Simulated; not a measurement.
**The substitutional impurity Te_Br in Li6MgBr8 (Fm-3m) at charge −1**

How does the lattice of Li6MgBr8 (Fm-3m) respond to Te_Br at charge −1, and which states lie at the filling edge? The model is a cell of 60 host atoms with 1 Br taken out and 1 Te put in.

Method: plane-wave PAW DFT, PBEsol; relaxation and single points of a defect supercell at fixed charge in a uniform background.

## (1) Starting point

The cell holds 60 atoms: 24 Li, 4 Mg, 31 Br and 1 Te. Its edges and angles: a = 10.847 Å, b = 10.847 Å, c = 10.847 Å, α = 90.0°, β = 90.0°, γ = 90.0°. It derives from Li6MgBr8 (space group Fm-3m). Nearest the centre at fractional (0.250, 0.250, 0.750): Te33 at 0.00 Å, Li21 at 2.71 Å, Li13 at 2.71 Å, Li2 at 2.71 Å, Li17 at 2.71 Å, Li9 at 2.71 Å, Li7 at 2.71 Å, Br55 at 3.84 Å. The cell carries charge −1.

Screening for the image-charge correction: ε∞ = 3.52, ε0 = 11.03, from a response run on this crystal (DFPT, PBEsol) at that run's own cell.

The cell's shortest repeat is 10.8 Å.

## (2) Relaxation, PBEsol

Random displacements of about 0.05 Å break the site symmetry at the start, so that the relaxation can reach a distorted minimum if there is one. Forces are taken at one point at (¼, ¼, ¼). The cell holds 1 electron more than the neutral one, with a uniform background that keeps it neutral on the whole.

Contents of qm1.relax/input.yaml:

```yaml
crystal:
  lattice:
    - [10.84714592, 0.0, 0.0]
    - [0.0, 10.84714592, 0.0]
    - [0.0, 0.0, 10.84714592]
  atoms:
    - { symbol: Li, position: [0.25, 0.0, 0.25] }
    - { symbol: Li, position: [0.25, 0.5, 0.75] }
    - { symbol: Li, position: [0.75, 0.0, 0.75] }
    - { symbol: Li, position: [0.75, 0.5, 0.25] }
    - { symbol: Li, position: [0.0, 0.25, 0.25] }
    - { symbol: Li, position: [0.0, 0.75, 0.75] }
    - { symbol: Li, position: [0.5, 0.25, 0.75] }
    - { symbol: Li, position: [0.5, 0.75, 0.25] }
    - { symbol: Li, position: [0.0, 0.25, 0.75] }
    - { symbol: Li, position: [0.0, 0.75, 0.25] }
    - { symbol: Li, position: [0.5, 0.25, 0.25] }
    - { symbol: Li, position: [0.5, 0.75, 0.75] }
    - { symbol: Li, position: [0.25, 0.0, 0.75] }
    - { symbol: Li, position: [0.25, 0.5, 0.25] }
    - { symbol: Li, position: [0.75, 0.0, 0.25] }
    - { symbol: Li, position: [0.75, 0.5, 0.75] }
    - { symbol: Li, position: [0.25, 0.25, 0.0] }
    - { symbol: Li, position: [0.25, 0.75, 0.5] }
    - { symbol: Li, position: [0.75, 0.25, 0.5] }
    - { symbol: Li, position: [0.75, 0.75, 0.0] }
    - { symbol: Li, position: [0.25, 0.25, 0.5] }
    - { symbol: Li, position: [0.25, 0.75, 0.0] }
    - { symbol: Li, position: [0.75, 0.25, 0.0] }
    - { symbol: Li, position: [0.75, 0.75, 0.5] }
    - { symbol: Mg, position: [0.0, 0.0, 0.0] }
    - { symbol: Mg, position: [0.0, 0.5, 0.5] }
    - { symbol: Mg, position: [0.5, 0.0, 0.5] }
    - { symbol: Mg, position: [0.5, 0.5, 0.0] }
    - { symbol: Br, position: [0.25, 0.25, 0.25] }
    - { symbol: Br, position: [0.25, 0.75, 0.75] }
    - { symbol: Br, position: [0.75, 0.25, 0.75] }
    - { symbol: Br, position: [0.75, 0.75, 0.25] }
    - { symbol: Br, position: [0.25, 0.25, 0.75] }
    - { symbol: Br, position: [0.25, 0.75, 0.25] }
    - { symbol: Br, position: [0.75, 0.25, 0.25] }
    - { symbol: Br, position: [0.75, 0.75, 0.75] }
    - { symbol: Br, position: [0.0, 0.24494824, 0.0] }
    - { symbol: Br, position: [0.0, 0.74494824, 0.5] }
    - { symbol: Br, position: [0.5, 0.24494824, 0.5] }
    - { symbol: Br, position: [0.5, 0.74494824, 0.0] }
    - { symbol: Br, position: [0.25505176, 0.0, 0.5] }
    - { symbol: Br, position: [0.25505176, 0.5, 0.0] }
    - { symbol: Br, position: [0.75505176, 0.0, 0.0] }
    - { symbol: Br, position: [0.75505176, 0.5, 0.5] }
    - { symbol: Br, position: [0.24494824, 0.0, 0.0] }
    - { symbol: Br, position: [0.24494824, 0.5, 0.5] }
    - { symbol: Br, position: [0.74494824, 0.0, 0.5] }
    - { symbol: Br, position: [0.74494824, 0.5, 0.0] }
    - { symbol: Br, position: [0.0, 0.0, 0.75505176] }
    - { symbol: Br, position: [0.0, 0.5, 0.25505176] }
    - { symbol: Br, position: [0.5, 0.0, 0.25505176] }
    - { symbol: Br, position: [0.5, 0.5, 0.75505176] }
    - { symbol: Br, position: [0.0, 0.0, 0.24494824] }
    - { symbol: Br, position: [0.0, 0.5, 0.74494824] }
    - { symbol: Br, position: [0.5, 0.0, 0.74494824] }
    - { symbol: Br, position: [0.5, 0.5, 0.24494824] }
    - { symbol: Br, position: [0.0, 0.25505176, 0.5] }
    - { symbol: Br, position: [0.0, 0.75505176, 0.0] }
    - { symbol: Br, position: [0.5, 0.25505176, 0.0] }
    - { symbol: Br, position: [0.5, 0.75505176, 0.5] }
  supercell: [1, 1, 1]
  defects: [{ substitution: { at: 32, symbol: Te } }]
total_charge: -1
basis:
  ecutwfc: 420
  xc_grid: 2
hamiltonian:
  xc: pbesol
kpoints:
  mp_grid: { grid: [1, 1, 1], shift: [0.25, 0.25, 0.25] }
scf:
  occupations: { method: fixed }
  max_iter: 100
output:
  forces: true
  charged_corrections: { epsilon: 3.52, static_epsilon: 11.03 }
relax:
  f_tol: 0.02
  max_steps: 80
  random_displacement: { amplitude: 0.05, seed: 7923 }
checkpoint:
  write: "../qm1.relax.run"
  compress: false
  write_wavefunctions: true
  write_every: 100000
```

The run is started by

```bash
$ dft run input.yaml --threads 4 --pin off --max-ram 7536MiB --backend cpu --events-out ev --progress --plain --runs-dir out
```

Numbers of over 12 decimals in the logs are rounded to 6 here.

Output:

```text
[... repeated set-up lines and file paths are left out, and long positions are rounded to six places ...]
Engine: dft, aarch64-unknown-linux-gnu
Pseudopotentials: kind: paw
Pseudopotential: Li, paw, valence charge 3, recommended cutoff 420 eV (normal), Li.paw
Pseudopotential: Mg, paw, valence charge 10, recommended cutoff 420 eV (normal), Mg.paw
Pseudopotential: Br, paw, valence charge 7, recommended cutoff 420 eV (normal), Br.paw
Pseudopotential: Te, paw, valence charge 16, recommended cutoff 420 eV (normal), Te.paw
Functional definition: PBEsol
  exchange = pbesol_x
  correlation = pbesol_c
Crystal: 60 atoms, lattice volume = 1276.281 Å³
Basis set: ecut = 420 eV, 24885 PW (Γ), exchange–correlation on 150×150×150 points (8 copies of the dense FFT grid, shifted against one another)
Bands: 233, of which v1, the nominal top of the filled ones, is band 173 counted from 1 (172 counted from 0)
Symmetry: 1 space group operations
k-points: 1
Non-local potential: Li, projectors of the file, l = 0: 3, l = 1: 2, l = 2: 1
Non-local potential: Mg, projectors of the file, l = 0: 3, l = 1: 2, l = 2: 1
Non-local potential: Br, projectors of the file, l = 0: 2, l = 1: 2, l = 2: 2
Non-local potential: Te, projectors of the file, l = 0: 2, l = 1: 2, l = 2: 2, l = 3: 2
PAW form: soft (Blöchl's): semilocal exchange-correlation on the pseudo side does not see the compensation charge
PAW frozen core: Mg, regenerated for the run's functional, and the local potential with it (the file was generated under x = pbe(κ = 0.804, μ = 0.219515), c = pbe(β = 0.066725))
PAW frozen core: Br, regenerated for the run's functional, and the local potential with it (the file was generated under x = pbe(κ = 0.804, μ = 0.219515), c = pbe(β = 0.066725))
PAW frozen core: Te, regenerated for the run's functional, and the local potential with it (the file was generated under x = pbe(κ = 0.804, μ = 0.219515), c = pbe(β = 0.066725))
PAW one-centre angular grid: Li, 110 points (default); XC on 64 Gauss nodes
PAW one-centre angular grid: Mg, 110 points (default); XC on 64 Gauss nodes
PAW one-centre angular grid: Br, 110 points (default); XC on 64 Gauss nodes
PAW one-centre angular grid: Te, 590 points (default); XC on 64 Gauss nodes
Initial density: superposition of atomic densities (neutral atoms scaled as one to the charged cell's electrons: chi_scale 0, normalization atom), corrected by the library's trained network
Initial wavefunctions: pseudopotential atomic-orbital guess
Functional: x = pbesol(κ = 0.804, μ = 0.123457), c = pbesol(β = 0.046)
SCF iter   1: F=—  HF=-104337.821047 eV  |F-HF|=—  |Δ(HF+E_count)|=         —  Δρ=4.35e-3  dr2=2.86e-1  ethr=1.77e-3  ⟨swp⟩=6.0  Hψ=921  notcnv=0  defer=58
preconditioner: auto → Resta (q_TF=auto, 2.195 Å⁻¹)  ε∞=2.9  [insulator: Δε(μ)=3.455 eV  Ē_g=12.049 eV  n_scr=250 (ndim 8)  ℏωp=16.6 eV  f_vac=0.009  ε∞_Penn≈2.9]
SCF iter   2: F=—  HF=-104337.721752 eV  |F-HF|=—  |Δ(HF+E_count)|=   9.93e-2  Δρ=2.01e-3  dr2=6.69e-2  ethr=8.27e-5  ⟨swp⟩=4.0  Hψ=390  notcnv=0  defer=58
SCF iter   3: F=—  HF=-104337.702376 eV  |F-HF|=—  |Δ(HF+E_count)|=   1.94e-2  Δρ=4.04e-4  dr2=2.48e-3  ethr=1.93e-5  ⟨swp⟩=2.0  Hψ=329  notcnv=0  defer=58
SCF iter   4: F=—  HF=-104337.701128 eV  |F-HF|=—  |Δ(HF+E_count)|=   1.25e-3  Δρ=8.44e-5  dr2=1.34e-4  ethr=7.16e-7  ⟨swp⟩=3.0  Hψ=369  notcnv=0  defer=58
iter 5 did not close the SCF: its close was put off for the readings that it lacked (scf_convergence_deferred on its scf_iter line)
SCF iter   5: F=-104337.701146 eV  HF=-104337.701145 eV  |F-HF|=1.28e-6  |Δ(HF+E_count)|=   1.71e-5  Δρ=2.16e-5  dr2=6.93e-6  ethr=3.88e-8  ⟨swp⟩=3.0  Hψ=390  notcnv=0  defer=58
SCF iter   6: F=-104337.701148 eV  HF=-104337.701148 eV  |F-HF|=2.91e-7  |Δ(HF+E_count)|=   2.87e-6  Δρ=5.35e-6  dr2=5.17e-7  ethr=2.00e-9  ⟨swp⟩=3.0  Hψ=743  notcnv=0
SCF 1 converged in 6 iterations: F = -104337.701148 eV  dr2 = 5.17e-7
  greatest PAW one-centre occupation: 1.000 electrons in one spin orbital (limit 2), on the Mg atom at site 26 (counted from 0), in its partial waves of l = 0
relax step   1: F+E_penalty+E_count = -104337.70114753 eV  Δ(F+E_penalty+E_count) = +0.000e0 eV  max|allowed force component| = 4.442e-1 eV/Å  Δτ_max = 0.0000 Å  (6 SCF iters, dr2 threshold 1.00e-5 eV, accepted)
[... the SCF cycles and remarks between the steps are left out from here to the last step ...]
relax step   2: F+E_penalty+E_count = -104337.98443765 eV  Δ(F+E_penalty+E_count) = -2.833e-1 eV  max|allowed force component| = 4.191e-1 eV/Å  Δτ_max = 0.1948 Å  (5 SCF iters, dr2 threshold 1.23e-5 eV, accepted)
relax step   3: F+E_penalty+E_count = -104338.11514744 eV  Δ(F+E_penalty+E_count) = -1.307e-1 eV  max|allowed force component| = 1.368e-2 eV/Å  Δτ_max = 0.0939 Å  (5 SCF iters, dr2 threshold 1.10e-5 eV, accepted)
iter 1 solved again at ethr=7.60e-10 eV; its pass at ethr=3.10e-3 eV (dr2=2.63e-6 eV) is discarded
SCF iter   1: F=—  HF=-104338.115110 eV  |F-HF|=—  |Δ(HF+E_count)|=         —  Δρ=1.23e-5  dr2=2.67e-6  ethr=7.60e-10  ⟨swp⟩=1.0  Hψ=541  notcnv=0  defer=57
SCF iter   2: F=—  HF=-104338.115148 eV  |F-HF|=—  |Δ(HF+E_count)|=   3.79e-5  Δρ=6.51e-6  dr2=7.25e-7  ethr=7.60e-10  ⟨swp⟩=2.0  Hψ=355  notcnv=0  defer=58
SCF iter   3: F=—  HF=-104338.115148 eV  |F-HF|=—  |Δ(HF+E_count)|=   3.62e-7  Δρ=2.74e-6  dr2=1.48e-7  ethr=2.09e-10  ⟨swp⟩=3.0  Hψ=350  notcnv=0  defer=58
SCF iter   4: F=-104338.115148 eV  HF=-104338.115148 eV  |F-HF|=2.20e-9  |Δ(HF+E_count)|=   8.71e-8  Δρ=5.74e-7  dr2=5.86e-9  ethr=2.89e-11  ⟨swp⟩=4.0  Hψ=680  notcnv=0
SCF 4 converged in 4 iterations: F = -104338.115148 eV  dr2 = 5.86e-9
relax step   4: F+E_penalty+E_count = -104338.11514808 eV  Δ(F+E_penalty+E_count) = -6.462e-7 eV  max|allowed force component| = 1.363e-2 eV/Å  Δτ_max = 0.0000 Å  (4 SCF iters, accepted)
NSCF: frozen V_eff on 1 k-points
the band table was solved once a step of the walk had ended and its energy, with any forces and stress, was formed, with the checks that follow a solve (1273 applications of the Hamiltonian). They found nothing against the state; [...]
SCF converged after 4 iterations
Free energy (F): -104338.115148 eV
Harris-Foulkes:  -104338.115148 eV  (|F-HF|=2.20e-9)
Internal energy: -104338.115148 eV  (E = F + TS)
E sigma→0 (E₀):  -104338.115148 eV
Fermi energy:    4.073985 eV
--- Per-component energies (eV) ---
  E_band       = -4219.637647
  E_kinetic    = 5183.389670
  E_local      = -18596.921510  (includes V_loc(G=0)·N_el)
  E_nonlocal   = 1475.511520
  E_hartree    = 6350.791904
  E_xc         = -8636.113833
  E_vxc        = -3848.813429  (∫ρ·V_xc dr)
  E_paw        = -74470.355459  (= ΣΔE_a)
  E_vpaw       = -1134.387309  (= ΣTr[D̂ρ^β])
  E_aug_tail   = 0.000162  (compensation charges beyond the density's cutoff)
  E_ewald      = -15647.888247
  E_core_change = 3.470644  (= ΣΔE_core)
  E_smearing   = -0.000000  (= −TS)
  E_closure    = 0.000000  (closes the sum)
  E_deformation_potential = -10.905029  (in the stress; not in F)
  Σ components = -104338.115148   (vs F -104338.115148, Δ=0.00e0)
--- Forces (eV/Å), atoms counted from 1 ---
  atom   1  Li     0.00138285    -0.00710065     0.00345917
  atom   2  Li    -0.00537056     0.01054822    -0.00142962
  [... 4 atoms left out ...]
  atom   7  Li     0.01212084    -0.00446861    -0.00495703
  [... 1 atom left out ...]
  atom   9  Li    -0.00947408     0.00439550     0.00093645
  [... 3 atoms left out ...]
  atom  13  Li    -0.00434301    -0.01216497    -0.00118855
  [... 3 atoms left out ...]
  atom  17  Li     0.00144318    -0.00257319     0.01362684
  [... 3 atoms left out ...]
  atom  21  Li     0.01060078    -0.00040140    -0.00906069
  [... 11 atoms left out ...]
  atom  33  Te     0.00575737    -0.00078082     0.00272508
  [... 8 atoms left out ...]
  atom  42  Br    -0.00311810     0.00179124     0.00112771
  [... 6 atoms left out ...]
  atom  49  Br    -0.00287220    -0.00650162     0.00313225
  [... 5 atoms left out ...]
  atom  55  Br    -0.00067458    -0.00084160    -0.00185102
  [... 5 atoms left out ...]
  max |Σ_I F_I| component: 2.80e-5 eV/Å
--- Charged-cell corrections in eV (Makov–Payne, q = -1.000 e, ε = 11.030) ---
  F (periodic)     = -104338.115148  (uncorrected; the corrections below are reported, never added to it)
  E_corr1          = +0.170740  (monopole, q²α_M/2εL)
  F Makov-Payne    = -104337.944408  (F + E_corr1; no measured alignment; for a localised charge, not one spread in a band: unchecked)
  no potential alignment in this run, which stands beside a crystal: run the host's input off dft write-host-input, and read the two finished runs by dft place-levels (neither reads a slab, a wire or a sheet, whose cell leaves a vacuum)
--- Band table (eV) ---
  k-point 0: bands = ["-71.3137", "-71.3132", "-71.3114", "-71.3108", [... 225 left out ...] "11.1656", "11.1849", "11.1878", "11.2651"]
--- Relaxed structure (4 steps of the walk, 4 accepted, 0 SCFs on fresh bases) ---
  F+E_penalty+E_count = -104338.11514808 eV   max|allowed force component| = 1.363e-2 eV/Å
  atoms:
    - { symbol: Li, position: [0.249763, -0.000572, 0.249621] }
    - { symbol: Li, position: [0.250494, 0.495669, 0.749584] }
    [... 4 atoms left out ...]
    - { symbol: Li, position: [0.495189, 0.250246, 0.750163] }
    [... 1 atom left out ...]
    - { symbol: Li, position: [0.003989, 0.249292, 0.749746] }
    [... 3 atoms left out ...]
    - { symbol: Li, position: [0.250967, 0.004445, 0.750301] }
    [... 3 atoms left out ...]
    - { symbol: Li, position: [0.249412, 0.250075, -0.005002] }
    [... 3 atoms left out ...]
    - { symbol: Li, position: [0.248382, 0.249696, 0.503812] }
    [... 11 atoms left out ...]
    - { symbol: Te, position: [0.249620, 0.250052, 0.749469] }
    [... 8 atoms left out ...]
    - { symbol: Br, position: [0.256768, 0.505496, 0.005431] }
    [... 6 atoms left out ...]
    - { symbol: Br, position: [-0.005964, -0.005732, 0.756493] }
    [... 5 atoms left out ...]
    - { symbol: Br, position: [0.505879, -0.005884, 0.742937] }
    [... 5 atoms left out ...]
```

It took 55 s on 4 threads of Arm Neoverse V2, shared host; peak memory 1.9 GiB.

Step by step:

| step | energy less that of the first step (eV) | largest force component (eV/Å) |
| --- | --- | --- |
| 1 | 0.0000 | 0.4442 |
| 2 | -0.2833 | 0.4191 |
| 3 | -0.4140 | 0.0137 |
| 4 | -0.4140 | 0.0136 |

The atoms that moved most (Å, from the sites as typed, ahead of the random displacement, the mean shift of all atoms taken out):

| atom | dx | dy | dz | length |
| --- | --- | --- | --- | --- |
| Br41 | 0.018 | -0.066 | -0.063 | 0.093 |
| Br55 | 0.066 | -0.062 | -0.019 | 0.093 |
| Br57 | -0.063 | 0.018 | -0.065 | 0.092 |
| Br54 | -0.063 | 0.064 | -0.019 | 0.092 |
| Br46 | -0.019 | 0.065 | -0.062 | 0.092 |
| Br52 | 0.064 | 0.063 | 0.018 | 0.091 |
| Br37 | -0.058 | -0.022 | 0.066 | 0.091 |
| Br59 | 0.063 | 0.019 | 0.062 | 0.090 |

The largest force component ends at 0.0136 eV/Å, within the tolerance of 0.02 eV/Å. The energy fell by 0.41 eV, counted from the randomly displaced start.

Neighbours of Te33 at the end:

| atom | distance (Å) |
| --- | --- |
| Li17 | 2.663 |
| Li7 | 2.664 |
| Li13 | 2.664 |
| Li2 | 2.664 |
| Li9 | 2.664 |
| Li21 | 2.665 |
| Br46 | 3.921 |
| Br57 | 3.922 |
| Br54 | 3.922 |
| Br39 | 3.923 |
| Br49 | 3.923 |
| Br42 | 3.923 |
| Br37 | 3.925 |
| Br52 | 3.925 |
| Br41 | 3.926 |
| Br45 | 3.927 |

(Part 1 of 2 ends here.)

[Logs are printed without paths, hosts, clocks, repeated set-up lines and the standing remarks that a program may print on its own settings, such as how far it seeks lower states.]

[Hosts, paths, dates, database ids (printed as entryN), source tags and the programs' standing remarks are cut or masked in the printed files.]

[A defect's name tells the site on which it was built; relaxed atoms can leave that site.]

[For some hosts the program warned that the k-mesh of the response run may be too coarse for force constants and the static dielectric constant; such warnings are not shown here.]
